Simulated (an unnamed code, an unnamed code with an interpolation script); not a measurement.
# Si2N2O (Sinoite): what limits a Wannier interpolation of GW, part 2 of 2

Aim: vary the Wannier model and the GW settings for Si2N2O (Sinoite) and see what the interpolated bands lose.

unnamed code; maximally localised Wannier functions, LDA, plane waves, PAW; PAW set soft_1. Known limits of the many-body steps: not at the basis limit; coarse k mesh.

So far. Step 3 (Wannier model on 4×4×4): Near the gap the model misses directly solved bands by 4.9 meV r.m.s. and by 32 meV at most in the window tested. This tests the starting bands, not the corrections carried with them.

## 5. G0W0: 4×4×4 mesh, 542 empty bands, screening to 160 eV, PAW set soft_1 files

G0W0 replaces the xc potential by the self-energy, built once from these orbitals. Only a window of levels is corrected, while the sums run over the empty bands that the input names.

This step: G0W0 on LDA, plane waves, PAW; PAW set soft_1.

File input.yaml:

```yaml
crystal:
  lattice:
    - [4.4345, -2.7465, 0.0]
    - [4.4345, 2.7465, 0.0]
    - [0.0, 0.0, 4.849]
  atoms:
    - { symbol: Si, position: [0.3273852722, 0.0268627777, 0.7243902137] }
    - { symbol: Si, position: [0.6726147278, 0.9731372223, 0.2243902137] }
    - { symbol: Si, position: [0.9731372223, 0.6726147278, 0.7243902137] }
    - { symbol: Si, position: [0.0268627777, 0.3273852722, 0.2243902137] }
    - { symbol: "N", position: [0.3429996121, 0.0959584202, 0.3802253242] }
    - { symbol: "N", position: [0.6570003879, 0.9040415798, 0.8802253242] }
    - { symbol: "N", position: [0.9040415798, 0.6570003879, 0.3802253242] }
    - { symbol: "N", position: [0.0959584202, 0.3429996121, 0.8802253242] }
    - { symbol: O, position: [0.2077995374, 0.7922004626, 0.7747689242] }
    - { symbol: O, position: [0.7922004626, 0.2077995374, 0.2747689242] }
kpoints:
  mp_grid: { grid: [4, 4, 4] }
hamiltonian:
  xc: lda
  pseudopotentials: { kind: paw, paw: { folder: soft_1 }, xc_functional: pbe }
scf:
  occupations: { method: fixed }
gw:
  n_empty_bands: 542
  ecut_chi: 160.0
  qp_bands: [v18, c8]
  screening: { model: contour_deformation }
```

The run is started by

```sh
$ dft run input.yaml --threads 3 --pin off --max-ram 92160MiB --backend cuda --events-out ev --progress --plain --runs-dir out --devices 1 --max-vram 13GiB
```

Numbers of over 12 decimals in the logs are rounded to 6 here.

Output:

```text
GPUs: using 1 of 1 available (devices: 1).
[...]
GPU FFT provider: cuFFT
GPU libraries: cuBLAS 13.8.2, cuFFT 12.4.0, cuSOLVER 12.3.4
Crystal: 10 atoms, lattice volume = 118.115 Å³
Basis set: ecut = 420 eV, 2291 PW (Γ)
Bands: 34, of which v1, the nominal top of the filled ones, is band 24 counted from 1 (23 counted from 0)
Symmetry: 4 space group operations
[...]
k-points: 21 of 64 (time reversal used)
[...]
0    14      0.7192   -22.6665     3.6388   -17.7066  0.7839    -0.6220    -0.6018  root
[...]
20    29     12.9028    -7.4739    -4.2791   -13.0588  0.8271    14.2223    14.2087  root
    20    30     12.9028    -7.4739    -4.2791   -13.0588  0.8271    14.2223    14.2087  root
    20    31     13.1966    -7.2348    -4.7905   -13.4236  0.8251    14.6113    14.5948  root
    20    32     13.1966    -7.2348    -4.7905   -13.4236  0.8251    14.6113    14.5948  root
[key lines of the parts left out:]
SCF converged after 9 iterations
Free energy (F): -5053.278206 eV
Fermi energy:    5.211619 eV
```

Wall time 2.7 min (1 × NVIDIA H100 80GB HBM3 (shared by 6 runs) with 3 threads of AMD EPYC 7R13 (Zen 3), shared host); peak memory 2 GiB.

The G0W0 gap on the mesh is 7.024 eV.

## 6. G0W0: 2×2×2 mesh, 542 empty bands, screening to 160 eV, PAW set soft_1 files

Changes to input.yaml since step 5:

```diff
@@ -17,3 +17,3 @@
 kpoints:
-  mp_grid: { grid: [4, 4, 4] }
+  mp_grid: { grid: [2, 2, 2] }
 hamiltonian:
```

Output:

```text
GPUs: using 1 of 1 available (devices: 1).
[...]
GPU FFT provider: cuFFT
GPU libraries: cuBLAS 13.8.2, cuFFT 12.4.0, cuSOLVER 12.3.4
Crystal: 10 atoms, lattice volume = 118.115 Å³
Basis set: ecut = 420 eV, 2291 PW (Γ)
Bands: 34, of which v1, the nominal top of the filled ones, is band 24 counted from 1 (23 counted from 0)
Symmetry: 4 space group operations
[...]
k-points: 6 of 8
[...]
0    14      0.7220   -22.7062     3.6711   -17.7054  0.7831    -0.6274    -0.6076  root
[...]
5    29     12.9046    -7.4493    -4.3203   -13.0578  0.8255    14.2063    14.1927  root
     5    30     12.9046    -7.4493    -4.3203   -13.0578  0.8255    14.2063    14.1927  root
     5    31     13.1969    -7.1750    -4.8508   -13.4217  0.8233    14.6097    14.5927  root
     5    32     13.1969    -7.1750    -4.8508   -13.4217  0.8233    14.6097    14.5927  root
[key lines of the parts left out:]
SCF converged after 9 iterations
Free energy (F): -5053.242787 eV
Fermi energy:    5.216272 eV
```

The job ended after 19 s (1 × NVIDIA H100 80GB HBM3 (shared by 6 runs) with 3 threads; peak memory 1.4 GiB; 22 s of CPU time).

The G0W0 gap on the mesh is 7.039 eV.

## 7. G0W0: 4×4×4 mesh, 252 empty bands, screening to 96 eV, PAW set soft_1 files

Changes to input.yaml since step 6:

```diff
@@ -17,3 +17,3 @@
 kpoints:
-  mp_grid: { grid: [2, 2, 2] }
+  mp_grid: { grid: [4, 4, 4] }
 hamiltonian:
@@ -24,4 +24,4 @@
 gw:
-  n_empty_bands: 542
-  ecut_chi: 160.0
+  n_empty_bands: 252
+  ecut_chi: 96
   qp_bands: [v18, c8]
```

Output:

```text
GPUs: using 1 of 1 available (devices: 1).
[...]
GPU FFT provider: cuFFT
GPU libraries: cuBLAS 13.8.2, cuFFT 12.4.0, cuSOLVER 12.3.4
Crystal: 10 atoms, lattice volume = 118.115 Å³
Basis set: ecut = 420 eV, 2291 PW (Γ)
Bands: 34, of which v1, the nominal top of the filled ones, is band 24 counted from 1 (23 counted from 0)
Symmetry: 4 space group operations
[...]
k-points: 21 of 64 (time reversal used)
[...]
0    14      0.7192   -22.6665     3.8937   -17.7066  0.7865    -0.3597    -0.3470  root
[...]
20    29     12.9028    -7.4739    -4.1130   -13.0588  0.8290    14.3924    14.3748  root
    20    30     12.9028    -7.4739    -4.1130   -13.0588  0.8290    14.3924    14.3748  root
    20    31     13.1966    -7.2348    -4.6303   -13.4236  0.8262    14.7759    14.7550  root
    20    32     13.1966    -7.2348    -4.6303   -13.4236  0.8262    14.7759    14.7550  root
[key lines of the parts left out:]
SCF converged after 9 iterations
Free energy (F): -5053.278206 eV
Fermi energy:    5.211619 eV
```

It took 40 s on 1 × NVIDIA H100 80GB HBM3 (shared by 6 runs) with 3 threads; peak memory 1.4 GiB; 55 s of CPU time.

The G0W0 gap on the mesh is 6.840 eV.

## 8. G0W0: 4×4×4 mesh, 542 empty bands, screening to 160 eV, plasmon pole, PAW set soft_1 files

Changes to input.yaml since step 7:

```diff
@@ -24,5 +24,5 @@
 gw:
-  n_empty_bands: 252
-  ecut_chi: 96
+  n_empty_bands: 542
+  ecut_chi: 160.0
   qp_bands: [v18, c8]
-  screening: { model: contour_deformation }
+  screening: { model: godby_needs }
```

Output:

```text
GPUs: using 1 of 1 available (devices: 1).
[...]
GPU FFT provider: cuFFT
GPU libraries: cuBLAS 13.8.2, cuFFT 12.4.0, cuSOLVER 12.3.4
Crystal: 10 atoms, lattice volume = 118.115 Å³
Basis set: ecut = 420 eV, 2291 PW (Γ)
Bands: 34, of which v1, the nominal top of the filled ones, is band 24 counted from 1 (23 counted from 0)
Symmetry: 4 space group operations
[...]
k-points: 21 of 64 (time reversal used)
[...]
0    14      0.7192   -22.6665     3.6996   -17.7066  0.7968    -0.5506    -0.5411  root
[...]
20    29     12.9028    -7.4739    -4.2135   -13.0588  0.8348    14.2839    14.2743  root
    20    30     12.9028    -7.4739    -4.2135   -13.0588  0.8348    14.2839    14.2743  root
    20    31     13.1966    -7.2348    -4.7220   -13.4236  0.8334    14.6750    14.6633  root
    20    32     13.1966    -7.2348    -4.7220   -13.4236  0.8334    14.6750    14.6633  root
[key lines of the parts left out:]
SCF converged after 9 iterations
Free energy (F): -5053.278206 eV
Fermi energy:    5.211619 eV
```

Run time: 6.6 min. Hardware: 1 × NVIDIA H100 80GB HBM3 (shared by 6 runs) with 3 threads; peak memory 4.6 GiB; 15 min of CPU time.

The G0W0 gap on the mesh is 6.963 eV.

## 9. Interpolated results

Times are wall times on 1 × NVIDIA H100 80GB HBM3 (shared by 6 runs) with 3 threads of AMD EPYC 7R13 (Zen 3), shared host, good to a factor of about two.

```csv
GW mesh,empty bands,cutoff (eV),frequency,gap on mesh (eV),gap over zone (eV),direct gap (eV),valence width (eV),GW time
4×4×4,542,160,contour deformation,7.024,7.024,7.024,10.103,2.7 min
2×2×2,542,160,contour deformation,7.039,7.042,7.042,10.088,19 s
4×4×4,252,96,contour deformation,6.840,6.840,6.840,10.212,40 s
4×4×4,542,160,plasmon pole,6.963,6.963,6.963,10.290,6.6 min
```

## 10. Summary of results

* 4×4×4 mesh, 542 empty bands, screening to 160 eV, PAW set soft_1 files: 7.02 eV
* 2×2×2 mesh, 542 empty bands, screening to 160 eV, PAW set soft_1 files: 7.04 eV
* 4×4×4 mesh, 252 empty bands, screening to 96 eV, PAW set soft_1 files: 6.84 eV
* 4×4×4 mesh, 542 empty bands, screening to 160 eV, plasmon pole, PAW set soft_1 files: 6.96 eV

**Reading.** The largest change, −0.18 eV in the gap over the zone, comes with 4×4×4 mesh, 252 empty bands, screening to 96 eV, PAW set soft_1 files. The first run is a reference, not a converged one, and where a row moves several settings no single cause can be named. Rows on another GW mesh add that mesh's corrections to the bands of the one model. Coarser Wannier mesh (4×4×4): the miss near the gap goes from 1 (the model on 8×8×8) to 5 meV and the total spread from 59.1 to 53.7 Å². With 2×2×2 mesh, 542 empty bands, screening to 160 eV, PAW set soft_1 files the gap over the zone moves by +0.02 eV and that on the mesh by +0.02 eV. With 4×4×4 mesh, 252 empty bands, screening to 96 eV, PAW set soft_1 files the gap over the zone moves by −0.18 eV and that on the mesh by −0.18 eV. With 4×4×4 mesh, 542 empty bands, screening to 160 eV, plasmon pole, PAW set soft_1 files the gap over the zone moves by −0.06 eV and that on the mesh by −0.06 eV. Gaps over the zone and on the mesh differ where an edge lies off the mesh, or where a GW run starts from another density: the starting gap over the zone is 4.942 eV, on the GW meshes it is 4.942 eV and 4.939 eV.

[Paths, hosts, dates, memory and timing lines, banners, echoed tables and standing remarks are left out of the program output.]

[Logs are printed without paths, hosts, clocks, repeated set-up lines and the standing remarks that a program may print on its own settings, such as how far it seeks lower states.]

[Runs of the session that timed out or met a known fault of the program may be left out.]

[Hosts, paths, dates, database ids (printed as entryN), source tags and the programs' standing remarks are cut or masked in the printed files.]
